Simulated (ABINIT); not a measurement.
# W (Tungsten): electron-phonon coupling, part 4 of 5

Wanted: the coupling constant λ of W (Tungsten) at ambient pressure.

ABINIT 10.8.3; DFT PBEsol, scalar-relativistic, plane waves, PseudoDojo norm-conserving pseudopotentials.

So far. Step 7 (Interpolated phonon bands): All branches are real along the path. Step 8 (Sums over the zone): At 300 K the heat capacity has reached 95 % of the Dulong-Petit value. The relaxed cell has a = 3.155 Å (conventional setting).

### 10. Electron-phonon sums

The double-delta sum over the Fermi surface is done by tetrahedra, which need no width.

The input, eph.abi:

```
# electron-phonon driver
optdriver 7
eph_task 1
getwfk_filepath "nscfo_WFK"
getddb_filepath "all_DDB"
getdvdb_filepath "all_DVDB"
ddb_ngqpt 4 4 4
eph_intmeth 2
eph_fsewin 0.15
symdynmat 0
dipdip 0
dipquad 0
quadquad 0
ph_ngqpt 12 12 12
ph_nqshift 1
ph_qshift 0.0 0.0 0.0
ph_intmeth 1
ph_smear 3.0 meV
ph_ndivsm 8
ph_nqpath 6
ph_qpath 
    0.0 0.0 0.0
    0.5 -0.5 0.5
    0.0 0.0 0.5
    0.0 0.0 0.0
    0.25 0.25 0.25
    0.5 -0.5 0.5
prtphdos 0

# basis, mesh and filling
ecut 31.0
ngkpt 24 24 24
nshiftk 1
shiftk 0.0 0.0 0.0
istwfk *1
occopt 7
tsmear 0.01
nband 13
nstep 100
diemac 1000000.0
prtebands 0
prtgsr 0

# cell and atoms
acell 3*1.0 Angstrom
rprim 
    -1.577495407 1.577495407 1.577495407
    1.577495407 -1.577495407 1.577495407
    1.577495407 1.577495407 -1.577495407
ntypat 1
znucl 74
natom 1
typat 1
xred 
    0.0 0.0 0.0
pp_dirpath "./pseudo"
pseudos "W.upf"
```

Started as:

```
$ mrgdv merge all_DVDB dfpt_gammao_POT1 dfpt_qo_DS1_POT1 dfpt_qo_DS1_POT2 dfpt_qo_DS2_POT1 dfpt_qo_DS2_POT2 dfpt_qo_DS3_POT1 dfpt_qo_DS3_POT3 dfpt_qo_DS4_POT1 dfpt_qo_DS5_POT1 dfpt_qo_DS6_POT1 dfpt_qo_DS6_POT3 dfpt_qo_DS7_POT1
$ OMP_NUM_THREADS=1 mpirun -n 8 abinit eph.abi > eph.log
```

eph.abo, the main output file:

```text
[banners, grids, parts of the stress and lines that vanish by symmetry left out]
- input  file    -> eph.abi
- output file    -> eph.abo
- root for input  files -> ephi
- root for output files -> epho

 Symmetries : space group Im -3 m (#229); Bravais cI (body-center cubic)
================================================================================
 Values of the parameters that define the memory need of the present run
     intxc =       0    ionmov =       0      iscf =       7    lmnmax =       8
     lnmax =       8     mgfft =      27  mpssoang =       4    mqgrid =    3001
     natom =       1  nloc_mem =       1    nspden =       1   nspinor =       1
    nsppol =       1      nsym =      48    n1xccc =    2501    ntypat =       1
    occopt =       7   xclevel =       2
-    mband =          13        mffmem =           1         mkmem =          52
       mpw =         911          nfft =       19683          nkpt =         413
================================================================================
================================================================================

--------------------------------------------------------------------------------
------------- Echo of variables that govern the present computation ------------
--------------------------------------------------------------------------------
-
- outvars: echo of selected default values
-   iomode0 =  0 , fftalg0 =312 , wfoptalg0 =  0
-
- outvars: echo of global parameters not present in the input file
-  max_nthreads =    1
-
 -outvars: echo values of preprocessed input variables --------
            acell      1.8897261259E+00  1.8897261259E+00  1.8897261259E+00 Bohr
              amu      1.83850000E+02
        ddb_ngqpt        4    4    4
           dipdip           0
          dipquad           0
             ecut      3.10000000E+01 Hartree
       eph_fsewin      1.50000000E-01 Hartree
-          fftalg         312
           istwfk        1    0    0    0    0    0    0    0    0    0
                         0    0    1    0    0    0    0    0    0    0
                         0    0    0    0    0    0    0    0    0    0
                         0    0    0    0    0    0    0    0    0    0
                         0    0    0    0    0    0    0    0    0    0
                       outvar_i_n : Printing only first  50 k-points.
              ixc     -116133
              kpt      0.00000000E+00  0.00000000E+00  0.00000000E+00
                       4.16666667E-02  0.00000000E+00  0.00000000E+00
                       8.33333333E-02  0.00000000E+00  0.00000000E+00
                       1.25000000E-01  0.00000000E+00  0.00000000E+00
                       [...]
                       outvar_i_n : Printing only first  50 k-points.
         kptrlatt       24    0    0      0   24    0      0    0   24
          kptrlen      1.23919268E+02
P           mkmem          52
            natom           1
            nband          13
            ngfft          27      27      27
             nkpt         413
            nstep         100
             nsym          48
           ntypat           1
              occ      2.000000  2.000000  2.000000  2.000000  2.000000  2.000000
                       2.000000  0.000000  0.000000  0.000000  0.000000  0.000000
                       0.000000
                       2.000000  2.000000  2.000000  2.000000  2.000000  2.000000
                       [...]
                       prtocc : prtvol=0, do not print more k-points.
           occopt           7
        optdriver           7
       ph_intmeth        1
        ph_ndivsm           8
         ph_ngqpt       12   12   12
        ph_nqpath           6
         ph_smear      1.10247967E-04 Hartree
        prtebands           0
           prtgsr           0
         prtphdos           0
         quadquad           0
            rprim     -1.5774954070E+00  1.5774954070E+00  1.5774954070E+00
                       1.5774954070E+00 -1.5774954070E+00  1.5774954070E+00
                       1.5774954070E+00  1.5774954070E+00 -1.5774954070E+00
          spgroup         229
        symdynmat        0
           symrel      1  0  0   0  1  0   0  0  1      -1  0  0   0 -1  0   0  0 -1
                      -1 -1 -1   0  0  1   0  1  0       1  1  1   0  0 -1   0 -1  0
                       0  1  0   1  0  0  -1 -1 -1       0 -1  0  -1  0  0   1  1  1
                       0  0  1  -1 -1 -1   1  0  0       0  0 -1   1  1  1  -1  0  0
                       [...]
            typat      1
              wtk        0.00007    0.00087    0.00087    0.00087    0.00087    0.00087
                         0.00087    0.00087    0.00087    0.00087    0.00087    0.00087
                         0.00043    0.00174    0.00347    0.00347    0.00347    0.00347
                         0.00347    0.00347    0.00347    0.00347    0.00347    0.00347
                       [...]
                       outvars : Printing only first  50 k-points.
            znucl       74.00000

================================================================================

 chkinp: Checking input parameters for consistency.

================================================================================
== DATASET  1 ==================================================================
-   mpi_nproc: 8, omp_nthreads: 1 (-1 if OMP is not activated)

--- !DatasetInfo
iteration_state: {dtset: 1, }
dimensions: {natom: 1, nkpt: 413, mband: 13, nsppol: 1, nspinor: 1, nspden: 1, mpw: 911, }
cutoff_energies: {ecut:  31.0, pawecutdg:  -1.0, }
electrons: {nelect:   1.40000000E+01, charge:   0.00000000E+00, occopt:   7.00000000E+00, tsmear:   1.00000000E-02, }
meta: {optdriver: 7, eph_task: 1, }
...

 mkfilename: getwfk from: nscfo_WFK

 mkfilename: getddb from: all_DDB

 mkfilename: getdvdb from: all_DVDB

- Reading GS states from WFK file: nscfo_WFK
- Reading DDB from file: all_DDB
- Reading DVDB from file: all_DVDB

  ==== Info on the Cryst% object ====
 Real(R)+Recip(G) space primitive vectors, cartesian coordinates (Bohr,Bohr^-1):
 R(1)= -2.9810343  2.9810343  2.9810343  G(1)=  0.0000000  0.1677270  0.1677270
 R(2)=  2.9810343 -2.9810343  2.9810343  G(2)=  0.1677270  0.0000000  0.1677270
 R(3)=  2.9810343  2.9810343 -2.9810343  G(3)=  0.1677270  0.1677270  0.0000000
 Unit cell volume ucvol=  1.0596462E+02 bohr^3
 Angles (23,13,12)=  1.09471221E+02  1.09471221E+02  1.09471221E+02 degrees
 Time-reversal symmetry is present
 Reduced atomic positions [iatom, xred, symbol]:
    1)    0.0000000  0.0000000  0.0000000   W

 DDB file with 8 blocks has been read.
- Cannot find dielectric tensor and Born effective charges in DDB file: all_DDB
 Values initialized with zeros.
- Cannot find quadrupole tensor in DDB file: all_DDB
 Values initialized with zeros.
       Homogeneous q point set in the B.Z.
 Grid q points  :       64
  1)   0.00000000E+00  0.00000000E+00  0.00000000E+00
  2)   2.50000000E-01  0.00000000E+00  0.00000000E+00
  3)   5.00000000E-01  0.00000000E+00  0.00000000E+00
  4)  -2.50000000E-01  0.00000000E+00  0.00000000E+00
  5)   0.00000000E+00  2.50000000E-01  0.00000000E+00
  6)   2.50000000E-01  2.50000000E-01  0.00000000E+00
  7)   5.00000000E-01  2.50000000E-01  0.00000000E+00
  8)  -2.50000000E-01  2.50000000E-01  0.00000000E+00
  9)   0.00000000E+00  5.00000000E-01  0.00000000E+00
 10)   2.50000000E-01  5.00000000E-01  0.00000000E+00
 11)   5.00000000E-01  5.00000000E-01  0.00000000E+00
 12)  -2.50000000E-01  5.00000000E-01  0.00000000E+00
 13)   0.00000000E+00 -2.50000000E-01  0.00000000E+00
 14)   2.50000000E-01 -2.50000000E-01  0.00000000E+00
[...]
58)   2.50000000E-01  5.00000000E-01 -2.50000000E-01
 59)   5.00000000E-01  5.00000000E-01 -2.50000000E-01
 60)  -2.50000000E-01  5.00000000E-01 -2.50000000E-01
 61)   0.00000000E+00 -2.50000000E-01 -2.50000000E-01
 62)   2.50000000E-01 -2.50000000E-01 -2.50000000E-01
 63)   5.00000000E-01 -2.50000000E-01 -2.50000000E-01
 64)  -2.50000000E-01 -2.50000000E-01 -2.50000000E-01

 The interatomic forces have been obtained

--- Pseudopotential description ------------------------------------------------
- pspini: atom type   1  psp file is ./pseudo/W.upf

   1.61191382E+02                                ecore*ucvol(ha*bohr**3)
--------------------------------------------------------------------------------

 Linear tetrahedron method.
 Mesh step:  10.0 (meV) with npts: 10489
 From emin: -59.9 to emax:  44.9 (eV)
 Number of k-points in the IBZ: 413
 Fermi level:   1.96928294E+01 (eV)
 Total electron DOS at Fermi level in states/eV:   3.98581019E-01
 Total number of electrons at eF:   14.0

- Writing electron DOS to file: epho_EDOS

 ==== Fermi surface info ====
 FS integration done with tetrahedron method
 Total number of k-points in the full mesh: 13824
 For spin: 1
    Number of BZ k-points close to the Fermi surface: 13805 [ 99.9 %]
    Maximum number of bands crossing the Fermi level: 6
    min band: 5
    Max band: 10

 q-point =    0.000000E+00    0.000000E+00    0.000000E+00
 Mode number    Frequency (Ha)  Linewidth (Ha)  Lambda(q,n)
    1        0.000000E+00    0.000000E+00    0.000000E+00
    2        0.000000E+00    0.000000E+00    0.000000E+00
    3        0.000000E+00    0.000000E+00    0.000000E+00

 q-point =    2.500000E-01    0.000000E+00    0.000000E+00
 Mode number    Frequency (Ha)  Linewidth (Ha)  Lambda(q,n)
    1        4.568603E-04    1.010709E-06    1.421157E-01
    2        4.600007E-04    5.846167E-07    8.108434E-02
    3        7.428993E-04    3.285329E-06    1.747036E-01

 q-point =    5.000000E-01    0.000000E+00    0.000000E+00
 Mode number    Frequency (Ha)  Linewidth (Ha)  Lambda(q,n)
    1        5.934406E-04    5.166801E-06    4.305763E-01
    2        6.857838E-04    6.403176E-07    3.995800E-02
    3        1.018131E-03    9.564435E-06    2.707911E-01

 q-point =    2.500000E-01    2.500000E-01    0.000000E+00
 Mode number    Frequency (Ha)  Linewidth (Ha)  Lambda(q,n)
    1        6.854415E-04    6.739303E-07    4.209757E-02
    2        7.680734E-04    5.798887E-07    2.884842E-02
    3        9.037381E-04    6.379770E-07    2.292465E-02

 q-point =    2.500000E-01    2.500000E-01    2.500000E-01
 Mode number    Frequency (Ha)  Linewidth (Ha)  Lambda(q,n)
    1        8.125360E-04    1.400299E-06    6.224701E-02
    2        8.125360E-04    1.400297E-06    6.224690E-02
[...]
q-point =   -2.500000E-01    2.500000E-01    2.500000E-01
 Mode number    Frequency (Ha)  Linewidth (Ha)  Lambda(q,n)
[...]
3        9.082913E-04    5.290746E-06    1.882129E-01

 q-point =    5.000000E-01    5.000000E-01    2.500000E-01
 Mode number    Frequency (Ha)  Linewidth (Ha)  Lambda(q,n)
    1        7.087034E-04    3.400369E-06    1.986918E-01
    2        8.496657E-04    6.018636E-07    2.446722E-02
    3        9.344584E-04    1.783390E-07    5.993898E-03

 q-point =    5.000000E-01    5.000000E-01    5.000000E-01
 Mode number    Frequency (Ha)  Linewidth (Ha)  Lambda(q,n)
    1        8.281115E-04    1.889777E-06    8.087528E-02
    2        8.281115E-04    1.889785E-06    8.087561E-02
    3        8.281115E-04    2.089979E-06    8.944316E-02

 lambda=   0.2843

== END DATASET(S) ==============================================================
================================================================================

 -outvars: echo values of variables after computation
            acell      1.8897261259E+00  1.8897261259E+00  1.8897261259E+00 Bohr
           etotal      0.0000000000E+00
            fcart      0.0000000000E+00  0.0000000000E+00  0.0000000000E+00
           strten      0.0000000000E+00  0.0000000000E+00  0.0000000000E+00
================================================================================
```

Run time: 45 s. Hardware: 8 MPI ranks of Arm Neoverse V1, shared host; 6 min of CPU time.

Read from the output:

| Property | Result |
| --- | --- |
| electron-phonon coupling constant | 0.2843 |
| density of states at the Fermi level | 0.3986 states/eV/cell |
| logarithmic mean frequency weighted by the coupling | 214.6 K |

Couplings of single modes at the solved wavevectors; frequencies and widths converted from Hartree. Mode couplings:

```tsv
q (fractions)	mode	frequency (cm⁻¹)	lambda	linewidth (GHz)
0.25 0 0	1	100.3	0.1421	6.65
0.25 0 0	2	101	0.0811	3.85
0.25 0 0	3	163	0.1747	21.62
0.5 0 0	1	130.2	0.4306	34
0.5 0 0	2	150.5	0.04	4.21
0.5 0 0	3	223.5	0.2708	62.93
0.25 0.25 0	1	150.4	0.0421	4.43
0.25 0.25 0	2	168.6	0.0288	3.82
0.25 0.25 0	3	198.3	0.0229	4.2
0.25 0.25 0.25	1	178.3	0.0622	9.21
0.25 0.25 0.25	2	178.3	0.0622	9.21
0.25 0.25 0.25	3	178.3	0.0541	8.01
-0.25 0.25 0.25	1	129.4	0.1859	14.5
-0.25 0.25 0.25	2	129.4	0.1859	14.5
-0.25 0.25 0.25	3	199.3	0.1882	34.81
0.5 0.5 0.25	1	155.5	0.1987	22.37
0.5 0.5 0.25	2	186.5	0.0245	3.96
0.5 0.5 0.25	3	205.1	0.006	1.17
0.5 0.5 0.5	1	181.7	0.0809	12.43
0.5 0.5 0.5	2	181.7	0.0809	12.43
0.5 0.5 0.5	3	181.7	0.0894	13.75
```

ω_log is not in the output file: it is worked out here from the mode couplings with the weights of the stars. The run also writes an interpolated α²F; it is smeared by 3 meV, which distorts soft spectra, and is not used here.

λ sums to 0.28 on the q mesh, where the acoustic modes at Γ count as zero; the strongest single coupling, 0.43, is that of mode 1 at q = (0.5 0 0) (the Gaussian sums give totals of 0.26 and 0.39).

[end of part 4 of 5]

[Host names and launcher messages were left out of these logs when they were recorded.]

[Logs are printed without paths, hosts, clocks, repeated set-up lines and the standing remarks that a program may print on its own settings, such as how far it seeks lower states.]

[Hosts, paths, dates, database ids (printed as entryN), source tags and the programs' standing remarks are cut or masked in the printed files.]
